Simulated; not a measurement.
## KCl (Fm-3m): H_i (bond centre, by Cl), q = 0

Wanted: the geometry of H_i (bond centre, by Cl) at charge 0 in KCl (Fm-3m), and the states that it brings. We take a cell of 54 host atoms with 1 H put in.

Main program and level: unnamed code; plane-wave PAW DFT, PBEsol; relaxation and single points of a defect supercell.

## 1. Starting point

The cell holds 55 atoms: 27 K, 27 Cl and 1 H. Cell: a = 13.243 Å, b = 13.243 Å, c = 13.243 Å, α = 60.0°, β = 60.0°, γ = 60.0°. It derives from KCl (space group Fm-3m). Nearest the centre at fractional (0.431, 0.569, 0.569): H55 at 0.00 Å, Cl28 at 1.29 Å, K35 at 1.83 Å, K51 at 3.38 Å, K47 at 3.38 Å, K29 at 3.38 Å, K33 at 3.38 Å, Cl16 at 3.62 Å.

The host's dielectric constants go in as inputs: 2.38 for the electrons alone, 5.25 with the ions, from a response run on this crystal (DFPT, PBEsol) at that run's own cell.

The cell's shortest repeat is 13.2 Å.

The run is spin-polarised, with the moment locked to 1 μB.

## 2. Relaxation, PBEsol

Random displacements of about 0.05 Å break the site symmetry at the start, so that the relaxation can reach a distorted minimum if there is one. Forces are taken at one point at (¼, ¼, ¼). The electron count is odd, so at least one spin is unpaired; this run locks the moment at 1 μB.

q0_M1.relax/input.yaml reads:

```yaml
crystal:
  lattice:
    - [0.0, 9.36444517, 9.36444517]
    - [9.36444517, 0.0, 9.36444517]
    - [9.36444517, 9.36444517, 0.0]
  atoms:
    - { symbol: K, position: [0.0, 0.0, 0.0] }
    - { symbol: Cl, position: [0.16666667, 0.16666667, 0.16666667] }
    - { symbol: K, position: [0.0, 0.0, 0.33333333] }
    - { symbol: Cl, position: [0.16666667, 0.16666667, 0.5] }
    - { symbol: K, position: [0.0, 0.0, 0.66666667] }
    - { symbol: Cl, position: [0.16666667, 0.16666667, 0.83333333] }
    - { symbol: K, position: [0.0, 0.33333333, 0.0] }
    - { symbol: Cl, position: [0.16666667, 0.5, 0.16666667] }
    - { symbol: K, position: [0.0, 0.33333333, 0.33333333] }
    - { symbol: Cl, position: [0.16666667, 0.5, 0.5] }
    - { symbol: K, position: [0.0, 0.33333333, 0.66666667] }
    - { symbol: Cl, position: [0.16666667, 0.5, 0.83333333] }
    - { symbol: K, position: [0.0, 0.66666667, 0.0] }
    - { symbol: Cl, position: [0.16666667, 0.83333333, 0.16666667] }
    - { symbol: K, position: [0.0, 0.66666667, 0.33333333] }
    - { symbol: Cl, position: [0.16666667, 0.83333333, 0.5] }
    - { symbol: K, position: [0.0, 0.66666667, 0.66666667] }
    - { symbol: Cl, position: [0.16666667, 0.83333333, 0.83333333] }
    - { symbol: K, position: [0.33333333, 0.0, 0.0] }
    - { symbol: Cl, position: [0.5, 0.16666667, 0.16666667] }
    - { symbol: K, position: [0.33333333, 0.0, 0.33333333] }
    - { symbol: Cl, position: [0.5, 0.16666667, 0.5] }
    - { symbol: K, position: [0.33333333, 0.0, 0.66666667] }
    - { symbol: Cl, position: [0.5, 0.16666667, 0.83333333] }
    - { symbol: K, position: [0.33333333, 0.33333333, 0.0] }
    - { symbol: Cl, position: [0.5, 0.5, 0.16666667] }
    - { symbol: K, position: [0.33333333, 0.33333333, 0.33333333] }
    - { symbol: Cl, position: [0.5, 0.5, 0.5] }
    - { symbol: K, position: [0.33333333, 0.33333333, 0.66666667] }
    - { symbol: Cl, position: [0.5, 0.5, 0.83333333] }
    - { symbol: K, position: [0.33333333, 0.66666667, 0.0] }
    - { symbol: Cl, position: [0.5, 0.83333333, 0.16666667] }
    - { symbol: K, position: [0.33333333, 0.66666667, 0.33333333] }
    - { symbol: Cl, position: [0.5, 0.83333333, 0.5] }
    - { symbol: K, position: [0.33333333, 0.66666667, 0.66666667] }
    - { symbol: Cl, position: [0.5, 0.83333333, 0.83333333] }
    - { symbol: K, position: [0.66666667, 0.0, 0.0] }
    - { symbol: Cl, position: [0.83333333, 0.16666667, 0.16666667] }
    - { symbol: K, position: [0.66666667, 0.0, 0.33333333] }
    - { symbol: Cl, position: [0.83333333, 0.16666667, 0.5] }
    - { symbol: K, position: [0.66666667, 0.0, 0.66666667] }
    - { symbol: Cl, position: [0.83333333, 0.16666667, 0.83333333] }
    - { symbol: K, position: [0.66666667, 0.33333333, 0.0] }
    - { symbol: Cl, position: [0.83333333, 0.5, 0.16666667] }
    - { symbol: K, position: [0.66666667, 0.33333333, 0.33333333] }
    - { symbol: Cl, position: [0.83333333, 0.5, 0.5] }
    - { symbol: K, position: [0.66666667, 0.33333333, 0.66666667] }
    - { symbol: Cl, position: [0.83333333, 0.5, 0.83333333] }
    - { symbol: K, position: [0.66666667, 0.66666667, 0.0] }
    - { symbol: Cl, position: [0.83333333, 0.83333333, 0.16666667] }
    - { symbol: K, position: [0.66666667, 0.66666667, 0.33333333] }
    - { symbol: Cl, position: [0.83333333, 0.83333333, 0.5] }
    - { symbol: K, position: [0.66666667, 0.66666667, 0.66666667] }
    - { symbol: Cl, position: [0.83333333, 0.83333333, 0.83333333] }
    - { symbol: H, position: [0.431039, 0.568961, 0.568961] }
  host:
    repeats: [3, 3, 3]
    atoms:
      - { symbol: K, position: [0.0, 0.0, 0.0] }
      - { symbol: Cl, position: [0.5, 0.5, 0.5] }
basis:
  ecutwfc: 420
  xc_grid: 2
hamiltonian:
  xc: pbesol
kpoints:
  mp_grid: { grid: [1, 1, 1], shift: [0.25, 0.25, 0.25] }
magnetization:
  spin_polarized: true
  initial_magnetization: 1
  spin_locking: { lock_magnetization: hard }
scf:
  occupations: { method: fixed }
  max_iter: 60
output:
  forces: true
  charged_corrections:
    epsilon: 2.38
    static_epsilon: 5.25
    defect_position: [0.431039, 0.568961, 0.568961]
relax:
  f_tol: 0.02
  max_steps: 80
  random_displacement: { amplitude: 0.05, seed: 1371 }
checkpoint:
  write: "../q0_M1.relax.run"
  compress: false
  write_wavefunctions: true
  write_every: 100000
```

Started as:

```bash
$ dft run input.yaml --threads 4 --pin off --max-ram 14131MiB --backend cpu --events-out ev --progress --plain --runs-dir out
```

Numbers of over 12 decimals in the logs are rounded to 6 here.

What it wrote:

```text
[... repeated set-up lines and file paths are left out, and long positions are rounded to six places ...]
Engine: dft, aarch64-unknown-linux-gnu
Pseudopotentials: kind: paw
Pseudopotential: K, paw, valence charge 9, recommended cutoff 420 eV (normal), K.paw
Pseudopotential: Cl, paw, valence charge 7, recommended cutoff 420 eV (normal), Cl.paw
Pseudopotential: H, paw, valence charge 1, recommended cutoff 420 eV (normal), H.paw
Functional definition: PBEsol
  exchange = pbesol_x
  correlation = pbesol_c
Crystal: 55 atoms, lattice volume = 1642.389 Å³
Basis set: ecut = 420 eV, 32143 PW (Γ), exchange–correlation on 180×180×180 points (8 copies of the dense FFT grid, shifted against one another)
Bands: 272, of which v1, the nominal top of the filled ones, is band 217 counted from 1 (216 counted from 0)
Symmetry: 1 space group operations
k-points: 1
Non-local potential: K, projectors of the file, l = 0: 3, l = 1: 2, l = 2: 2
Non-local potential: Cl, projectors of the file, l = 0: 2, l = 1: 2, l = 2: 2
Non-local potential: H, projectors of the file, l = 0: 2, l = 1: 1
PAW form: soft (Blöchl's): semilocal exchange-correlation on the pseudo side does not see the compensation charge
PAW frozen core: K, regenerated for the run's functional, and the local potential with it (the file was generated under x = pbe(κ = 0.804, μ = 0.219515), c = pbe(β = 0.066725))
PAW frozen core: Cl, regenerated for the run's functional, and the local potential with it (the file was generated under x = pbe(κ = 0.804, μ = 0.219515), c = pbe(β = 0.066725))
PAW one-centre angular grid: K, 110 points (default); XC on 64 Gauss nodes
PAW one-centre angular grid: Cl, 110 points (default); XC on 64 Gauss nodes
PAW one-centre angular grid: H, 110 points (default); XC on 64 Gauss nodes
Initial density: superposition of atomic densities (chi_scale 0.1, normalization cell, long waves kept (reshape's long-wave potential 0.03 eV rms))
Starting moments: Σ|m| = 1 μB on 55 of 55 sites
Initial wavefunctions: pseudopotential atomic-orbital guess
Functional: x = pbesol(κ = 0.804, μ = 0.123457), c = pbesol(β = 0.046)
SCF iter   1: F=—  HF=-69715.686532 eV  |F-HF|=—  |Δ(HF+E_count)|=         —  Δρ=2.43e-2 (↑2.38e-2 ↓2.43e-2)  dr2=6.24e1  dr2_m=4.66e-3  M=1.000 μB ∫|m|=1.000 μB  β_m=0.30  ethr=3.10e-3  ⟨swp⟩=6.0  Hψ=1580  notcnv=0  defer=106
preconditioner: auto → Resta (q_TF=auto, 2.185 Å⁻¹)  ε∞=3.6  [insulator: Δε(μ)=0.965 eV  Ē_g=7.187 eV  n_scr=282 (ndim 8)  ℏωp=11.7 eV  f_vac=0.000  ε∞_Penn≈3.6]
spin=Collinear: Resta preconditioning applied to the charge; magnetization (m = ρ↑ − ρ↓) channel mixes plain (no charge-response kernel on spin).
SCF iter   2: F=—  HF=-69699.922843 eV  |F-HF|=—  |Δ(HF+E_count)|=    1.58e1  Δρ=1.37e-2 (↑1.33e-2 ↓1.37e-2)  dr2=2.25e1  dr2_m=4.33e-3  M=1.000 μB ∫|m|=1.002 μB  β_m=0.51  ethr=3.10e-3  ⟨swp⟩=3.0  Hψ=972  notcnv=0  defer=106
SCF iter   3: F=—  HF=-69691.004432 eV  |F-HF|=—  |Δ(HF+E_count)|=    8.92e0  Δρ=4.99e-3 (↑4.99e-3 ↓3.54e-3)  dr2=1.60e0  dr2_m=6.18e-2  M=1.000 μB ∫|m|=1.086 μB  β_m=0.75  ethr=3.10e-3  ⟨swp⟩=4.5  Hψ=1620  notcnv=0  defer=107
SCF iter   4: F=—  HF=-69690.892398 eV  |F-HF|=—  |Δ(HF+E_count)|=   1.12e-1  Δρ=2.53e-3 (↑2.53e-3 ↓1.46e-3)  dr2=4.04e-1  dr2_m=1.48e-2  M=1.000 μB ∫|m|=1.043 μB  β_m=0.74  ethr=3.69e-4  ⟨swp⟩=4.5  Hψ=1576  notcnv=0  defer=107
SCF iter   5: F=—  HF=-69690.913562 eV  |F-HF|=—  |Δ(HF+E_count)|=   2.12e-2  Δρ=6.24e-4 (↑6.24e-4 ↓5.14e-4)  dr2=2.73e-2  dr2_m=6.01e-4  M=1.000 μB ∫|m|=1.049 μB  β_m=0.82  ethr=9.34e-5  ⟨swp⟩=4.5  Hψ=868  notcnv=0  defer=108
SCF iter   6: F=—  HF=-69690.936433 eV  |F-HF|=—  |Δ(HF+E_count)|=   2.29e-2  Δρ=2.43e-4 (↑2.43e-4 ↓1.56e-4)  dr2=3.06e-3  dr2_m=1.70e-4  M=1.000 μB ∫|m|=1.048 μB  β_m=0.91  ethr=6.30e-6  ⟨swp⟩=4.0  Hψ=830  notcnv=0  defer=108
SCF iter   7: F=—  HF=-69690.938137 eV  |F-HF|=—  |Δ(HF+E_count)|=   1.70e-3  Δρ=6.75e-5 (↑6.75e-5 ↓3.12e-5)  dr2=2.18e-4  dr2_m=1.35e-5  M=1.000 μB ∫|m|=1.047 μB  β_m=0.96  ethr=7.06e-7  ⟨swp⟩=3.0  Hψ=929  notcnv=0  defer=107
SCF iter   8: F=—  HF=-69690.938322 eV  |F-HF|=—  |Δ(HF+E_count)|=   1.85e-4  Δρ=1.55e-5 (↑1.55e-5 ↓7.65e-6)  dr2=1.42e-5  dr2_m=6.68e-7  M=1.000 μB ∫|m|=1.047 μB  β_m=0.98  ethr=5.03e-8  ⟨swp⟩=2.5  Hψ=821  notcnv=0  defer=107
SCF iter   9: F=-69690.938330 eV  HF=-69690.938330 eV  |F-HF|=5.27e-7  |Δ(HF+E_count)|=   8.71e-6  Δρ=3.49e-6 (↑3.49e-6 ↓2.20e-6)  dr2=1.20e-6  dr2_m=2.59e-8  M=1.000 μB ∫|m|=1.047 μB  ethr=2.31e-9  ⟨swp⟩=5.0  Hψ=1474  notcnv=0
SCF 1 converged in 9 iterations: F = -69690.938330 eV  dr2 = 1.20e-6
  greatest PAW one-centre occupation: 0.988 electrons in one spin orbital (limit 2), on the K atom at site 34 (counted from 0), in its partial waves of l = 0
relax step   1: F+E_penalty+E_count = -69690.93832976 eV  Δ(F+E_penalty+E_count) = +0.000e0 eV  max|allowed force component| = 4.104e0 eV/Å  Δτ_max = 0.0000 Å  (9 SCF iters, dr2 threshold 1.00e-5 eV, accepted)
[... the SCF cycles and remarks between the steps are left out from here to the last step ...]
relax step   2: F+E_penalty+E_count = -69691.78240321 eV  Δ(F+E_penalty+E_count) = -8.441e-1 eV  max|allowed force component| = 3.443e0 eV/Å  Δτ_max = 0.1950 Å  (5 SCF iters, dr2 threshold 1.00e-4 eV, accepted)
relax step   3: F+E_penalty+E_count = -69692.50972951 eV  Δ(F+E_penalty+E_count) = -7.273e-1 eV  max|allowed force component| = 1.733e0 eV/Å  Δτ_max = 0.1906 Å  (6 SCF iters, dr2 threshold 1.00e-4 eV, accepted)
relax step   4: F+E_penalty+E_count = -69692.83024968 eV  Δ(F+E_penalty+E_count) = -3.205e-1 eV  max|allowed force component| = 2.347e-1 eV/Å  Δτ_max = 0.1948 Å  (5 SCF iters, dr2 threshold 1.00e-4 eV, accepted)
relax step   5: F+E_penalty+E_count = -69692.92728038 eV  Δ(F+E_penalty+E_count) = -9.703e-2 eV  max|allowed force component| = 2.167e-1 eV/Å  Δτ_max = 0.1847 Å  (7 SCF iters, dr2 threshold 3.44e-6 eV, accepted)
relax step   6: F+E_penalty+E_count = -69692.98245044 eV  Δ(F+E_penalty+E_count) = -5.517e-2 eV  max|allowed force component| = 2.371e-1 eV/Å  Δτ_max = 0.2000 Å  (7 SCF iters, dr2 threshold 2.93e-6 eV, accepted)
relax step   7: F+E_penalty+E_count = -69693.04135154 eV  Δ(F+E_penalty+E_count) = -5.890e-2 eV  max|allowed force component| = 2.451e-1 eV/Å  Δτ_max = 0.2000 Å  (6 SCF iters, dr2 threshold 4.79e-5 eV, accepted)
relax step   8: F+E_penalty+E_count = -69693.10753670 eV  Δ(F+E_penalty+E_count) = -6.619e-2 eV  max|allowed force component| = 1.920e-1 eV/Å  Δτ_max = 0.1951 Å  (6 SCF iters, dr2 threshold 6.01e-5 eV, accepted)
relax step   9: F+E_penalty+E_count = -69693.16875004 eV  Δ(F+E_penalty+E_count) = -6.121e-2 eV  max|allowed force component| = 1.436e-1 eV/Å  Δτ_max = 0.1930 Å  (6 SCF iters, dr2 threshold 2.26e-5 eV, accepted)
relax step  10: F+E_penalty+E_count = -69693.22290216 eV  Δ(F+E_penalty+E_count) = -5.415e-2 eV  max|allowed force component| = 1.294e-1 eV/Å  Δτ_max = 0.2000 Å  (6 SCF iters, dr2 threshold 1.15e-5 eV, accepted)
relax step  11: F+E_penalty+E_count = -69693.26137096 eV  Δ(F+E_penalty+E_count) = -3.847e-2 eV  max|allowed force component| = 7.453e-2 eV/Å  Δτ_max = 0.1950 Å  (6 SCF iters, dr2 threshold 9.36e-6 eV, accepted)
relax step  12: F+E_penalty+E_count = -69693.28354604 eV  Δ(F+E_penalty+E_count) = -2.218e-2 eV  max|allowed force component| = 5.045e-2 eV/Å  Δτ_max = 0.2000 Å  (6 SCF iters, dr2 threshold 1.84e-6 eV, accepted)
relax step  13: F+E_penalty+E_count = -69693.29724507 eV  Δ(F+E_penalty+E_count) = -1.370e-2 eV  max|allowed force component| = 3.201e-2 eV/Å  Δτ_max = 0.2000 Å  (7 SCF iters, dr2 threshold 8.45e-7 eV, accepted)
relax step  14: F+E_penalty+E_count = -69693.30414660 eV  Δ(F+E_penalty+E_count) = -6.902e-3 eV  max|allowed force component| = 2.968e-2 eV/Å  Δτ_max = 0.1941 Å  (7 SCF iters, dr2 threshold 4.12e-7 eV, accepted)
relax step  15: F+E_penalty+E_count = -69693.30316567 eV  Δ(F+E_penalty+E_count) = +9.809e-4 eV  max|allowed force component| = 3.788e-2 eV/Å  Δτ_max = 0.1913 Å  (8 SCF iters, rejected (line search))
relax step  16: F+E_penalty+E_count = -69693.30640240 eV  Δ(F+E_penalty+E_count) = -2.256e-3 eV  max|allowed force component| = 3.633e-3 eV/Å  Δτ_max = 0.0546 Å  (8 SCF iters, accepted)
SCF iter   1: F=—  HF=-69693.302540 eV  |F-HF|=—  |Δ(HF+E_count)|=         —  Δρ=3.53e-4 (↑3.53e-4 ↓3.09e-4)  dr2=1.86e-3  dr2_m=1.36e-3  M=1.000 μB ∫|m|=1.043 μB  β_m=0.30  ethr=2.23e-6  ⟨swp⟩=5.0  Hψ=1244  notcnv=0  defer=107
SCF iter   2: F=—  HF=-69693.305505 eV  |F-HF|=—  |Δ(HF+E_count)|=   2.96e-3  Δρ=2.56e-4 (↑2.56e-4 ↓2.12e-4)  dr2=6.00e-4  dr2_m=7.34e-4  M=1.000 μB ∫|m|=1.043 μB  β_m=0.58  ethr=4.30e-7  ⟨swp⟩=2.5  Hψ=812  notcnv=0  defer=107
SCF iter   3: F=—  HF=-69693.309308 eV  |F-HF|=—  |Δ(HF+E_count)|=   3.80e-3  Δρ=5.54e-5 (↑5.54e-5 ↓3.89e-5)  dr2=1.09e-5  dr2_m=3.07e-5  M=1.000 μB ∫|m|=1.043 μB  β_m=0.71  ethr=1.39e-7  ⟨swp⟩=3.0  Hψ=991  notcnv=0  defer=102
SCF iter   4: F=—  HF=-69693.306493 eV  |F-HF|=—  |Δ(HF+E_count)|=   2.82e-3  Δρ=5.95e-6 (↑5.81e-6 ↓5.95e-6)  dr2=1.54e-6  dr2_m=3.00e-7  M=1.000 μB ∫|m|=1.043 μB  β_m=0.71  ethr=2.53e-9  ⟨swp⟩=3.0  Hψ=942  notcnv=0  defer=100
SCF iter   5: F=—  HF=-69693.306494 eV  |F-HF|=—  |Δ(HF+E_count)|=   6.91e-7  Δρ=2.43e-6 (↑2.18e-6 ↓2.43e-6)  dr2=2.18e-7  dr2_m=5.23e-8  M=1.000 μB ∫|m|=1.043 μB  β_m=0.86  ethr=3.57e-10  ⟨swp⟩=3.0  Hψ=824  notcnv=0  defer=100
iter 6 did not close the SCF: its close was put off for a magnetic moment that had not settled (scf_convergence_deferred on its scf_iter line)
SCF iter   6: F=-69693.306494 eV  HF=-69693.306494 eV  |F-HF|=4.12e-9  |Δ(HF+E_count)|=   2.18e-7  Δρ=4.75e-7 (↑4.75e-7 ↓3.80e-7)  dr2=9.31e-9  dr2_m=1.14e-9  M=1.000 μB ∫|m|=1.043 μB  β_m=0.93  ethr=2.31e-11  ⟨swp⟩=4.0  Hψ=1450  notcnv=0
SCF iter   7: F=-69693.306494 eV  HF=-69693.306494 eV  |F-HF|=4.37e-11  |Δ(HF+E_count)|=   6.98e-9  Δρ=1.25e-7 (↑1.25e-7 ↓1.18e-7)  dr2=1.01e-9  dr2_m=5.55e-11  M=1.000 μB ∫|m|=1.043 μB  ethr=2.15e-12  ⟨swp⟩=1.0  Hψ=1378  notcnv=0
SCF 17 converged in 7 iterations: F = -69693.306494 eV  dr2 = 1.01e-9
relax step  17: F+E_penalty+E_count = -69693.30649374 eV  Δ(F+E_penalty+E_count) = -9.134e-5 eV  max|allowed force component| = 2.531e-3 eV/Å  Δτ_max = 0.0319 Å  (7 SCF iters, accepted)
NSCF: frozen V_eff on 1 k-points
the band table was solved once a step of the walk had ended and its energy, with any forces and stress, was formed, with the checks that follow a solve (2588 applications of the Hamiltonian). They found nothing against the state; [...]
SCF converged after 7 iterations
Stability checked in part: among states of this total moment the steps that led to this state did not find it unstable. No probe was made; neither looks for a lower state of another moment (fixed_total_moment; see scf.lower_state_search)
Magnetization: 1.0000 μB (217.0000 up, 216.0000 down)
Absolute magnetization: 1.0426 μB (∫|ρ↑−ρ↓|, with the PAW one-centre terms)
Spin contamination: 0.0022 ħ² per cell (⟨S²⟩ above its minimum at these occupations)
Per-site moments (μB) at R_I (Å): [(3.6168554991518324e-6, 1.286178), (1.2854726377515155e-5, 1.285364), (0.000410803, 1.283706), [... 52 left out ...]
Free energy (F): -69693.306494 eV
Harris-Foulkes:  -69693.306494 eV  (|F-HF|=4.37e-11)
Internal energy: -69693.306494 eV  (E = F + TS)
E sigma→0 (E₀):  -69693.306494 eV
Fermi energy:    2.098837 (↑ 2.098837, ↓ 0.931694) eV
--- Per-component energies (eV) ---
  E_band       = -3477.280255
  E_kinetic    = 11229.936263
  E_local      = -22232.842540  (includes V_loc(G=0)·N_el)
  E_nonlocal   = 1146.728735
  E_hartree    = 7413.870173
  E_xc         = -6489.009890
  E_vxc        = -7727.090775  (∫ρ·V_xc dr)
  E_paw        = -37898.607474  (= ΣΔE_a)
  E_vpaw       = -721.753630  (= ΣTr[D̂ρ^β])
  E_aug_tail   = 0.001510  (compensation charges beyond the density's cutoff)
  E_ewald      = -22868.413835
  E_core_change = 5.030566  (= ΣΔE_core)
  E_smearing   = -0.000000  (= −TS)
  E_closure    = 0.000000  (closes the sum)
  Σ components = -69693.306494   (vs F -69693.306494, Δ=0.00e0)
--- Forces (eV/Å), atoms counted from 1 ---
  atom   1  K     -0.00029345     0.00041568    -0.00037056
  atom   2  Cl     0.00017644    -0.00141220     0.00020950
  [... 9 atoms left out ...]
  atom  12  Cl    -0.00094521    -0.00007767     0.00015063
  [... 3 atoms left out ...]
  atom  16  Cl     0.00035661    -0.00020889    -0.00188667
  [... 11 atoms left out ...]
  atom  28  Cl    -0.00117578     0.00175431    -0.00163055
  atom  29  K      0.00022169    -0.00026946    -0.00088416
  atom  30  Cl    -0.00100968    -0.00016795     0.00010381
  [... 2 atoms left out ...]
  atom  33  K      0.00213003    -0.00116428     0.00248629
  [... 1 atom left out ...]
  atom  35  K      0.00174262    -0.00182790     0.00185006
  [... 11 atoms left out ...]
  atom  47  K      0.00025558     0.00087639     0.00024388
  [... 3 atoms left out ...]
  atom  51  K      0.00223300    -0.00253123     0.00094661
  [... 3 atoms left out ...]
  atom  55  H     -0.00160838     0.00126237    -0.00125029
  max |Σ_I F_I| component: 2.63e-6 eV/Å
--- Band table (eV) ---
  k-point 0 ↑: bands = ["-26.0232", "-26.0188", "-26.0168", "-26.0167", [... 264 left out ...] "9.4003", "9.7250", "9.7755", "9.7756"]
  k-point 0 ↓: bands = ["-26.0231", "-26.0187", "-26.0167", "-26.0166", [... 264 left out ...] "9.4038", "9.7345", "9.7831", "9.7832"]
--- Relaxed structure (17 steps of the walk, 16 accepted, 0 SCFs on fresh bases) ---
  F+E_penalty+E_count = -69693.30649374 eV   max|allowed force component| = 2.531e-3 eV/Å
  atoms:
    - { symbol: K, position: [-0.000198, -0.003926, 0.003353] }
    - { symbol: Cl, position: [0.166221, 0.163047, 0.169794] }
    [... 9 atoms left out ...]
    - { symbol: Cl, position: [0.166241, 0.495927, 0.836873] }
    [... 3 atoms left out ...]
    - { symbol: Cl, position: [0.163858, 0.830400, 0.504172] }
    [... 11 atoms left out ...]
    - { symbol: Cl, position: [0.500710, 0.493401, 0.504230] }
    - { symbol: K, position: [0.332849, 0.328991, 0.670379] }
    - { symbol: Cl, position: [0.499993, 0.495918, 0.836879] }
    [... 2 atoms left out ...]
    - { symbol: K, position: [0.332728, 0.662208, 0.336319] }
    [... 1 atom left out ...]
    - { symbol: K, position: [0.332790, 0.662238, 0.671226] }
    [... 11 atoms left out ...]
    - { symbol: K, position: [0.666818, 0.328979, 0.670383] }
    [... 3 atoms left out ...]
    - { symbol: K, position: [0.667728, 0.662235, 0.336334] }
    [... 3 atoms left out ...]
    - { symbol: H, position: [0.416130, 0.746832, 0.419695] }
```

It took 9 min on 4 threads of Arm Neoverse V2, shared host; peak memory 4.5 GiB; 35 min of CPU time.

The steps of the relaxation:

```tsv
step	energy less that of the first step (eV)	largest force component (eV/Å)
1	0.0000	4.1039
2	-0.8441	3.4435
3	-1.5714	1.7329
4	-1.8919	0.2347
5	-1.9889	0.2167
6	-2.0441	0.2371
7	-2.1030	0.2451
8	-2.1692	0.1920
9	-2.2304	0.1436
10	-2.2846	0.1294
11	-2.3230	0.0745
12	-2.3452	0.0505
13	-2.3589	0.0320
14	-2.3658	0.0297
15	-2.3648	0.0379
16	-2.3681	0.0036
17	-2.3682	0.0025
```

Relaxation step 15 was tried and not accepted.

The atoms that moved most (Å, from the sites as typed, ahead of the random displacement, the mean shift of all atoms taken out):

```tsv
atom	dx	dy	dz	length
H55	0.268	-1.538	1.536	2.190
Cl28	-0.022	0.045	-0.045	0.068
K35	0.001	0.037	-0.037	0.052
Cl34	0.012	0.044	-0.012	0.047
Cl16	0.012	0.012	-0.044	0.047
K47	-0.006	0.035	-0.029	0.046
K29	-0.006	0.029	-0.035	0.046
K53	-0.005	0.035	-0.028	0.045
```

The largest force component ends at 0.0025 eV/Å, within the tolerance of 0.02 eV/Å. The energy fell by 2.37 eV, counted from the randomly displaced start.

Neighbours of H55 at the end:

```tsv
atom	distance (Å)
K21	2.713
K33	2.718
K35	2.720
K51	2.721
Cl32	2.728
Cl16	2.728
Cl34	2.731
Cl28	2.740
```

(Part 1 of 2 ends here.)

[Logs are printed without paths, hosts, clocks, repeated set-up lines and the standing remarks that a program may print on its own settings, such as how far it seeks lower states.]

[Hosts, paths, dates, database ids (printed as entryN), source tags and the programs' standing remarks are cut or masked in the printed files.]

[A defect's name tells the site on which it was built; relaxed atoms can leave that site.]

[For some hosts the program warned that the k-mesh of the response run may be too coarse for force constants and the static dielectric constant; such warnings are not shown here.]
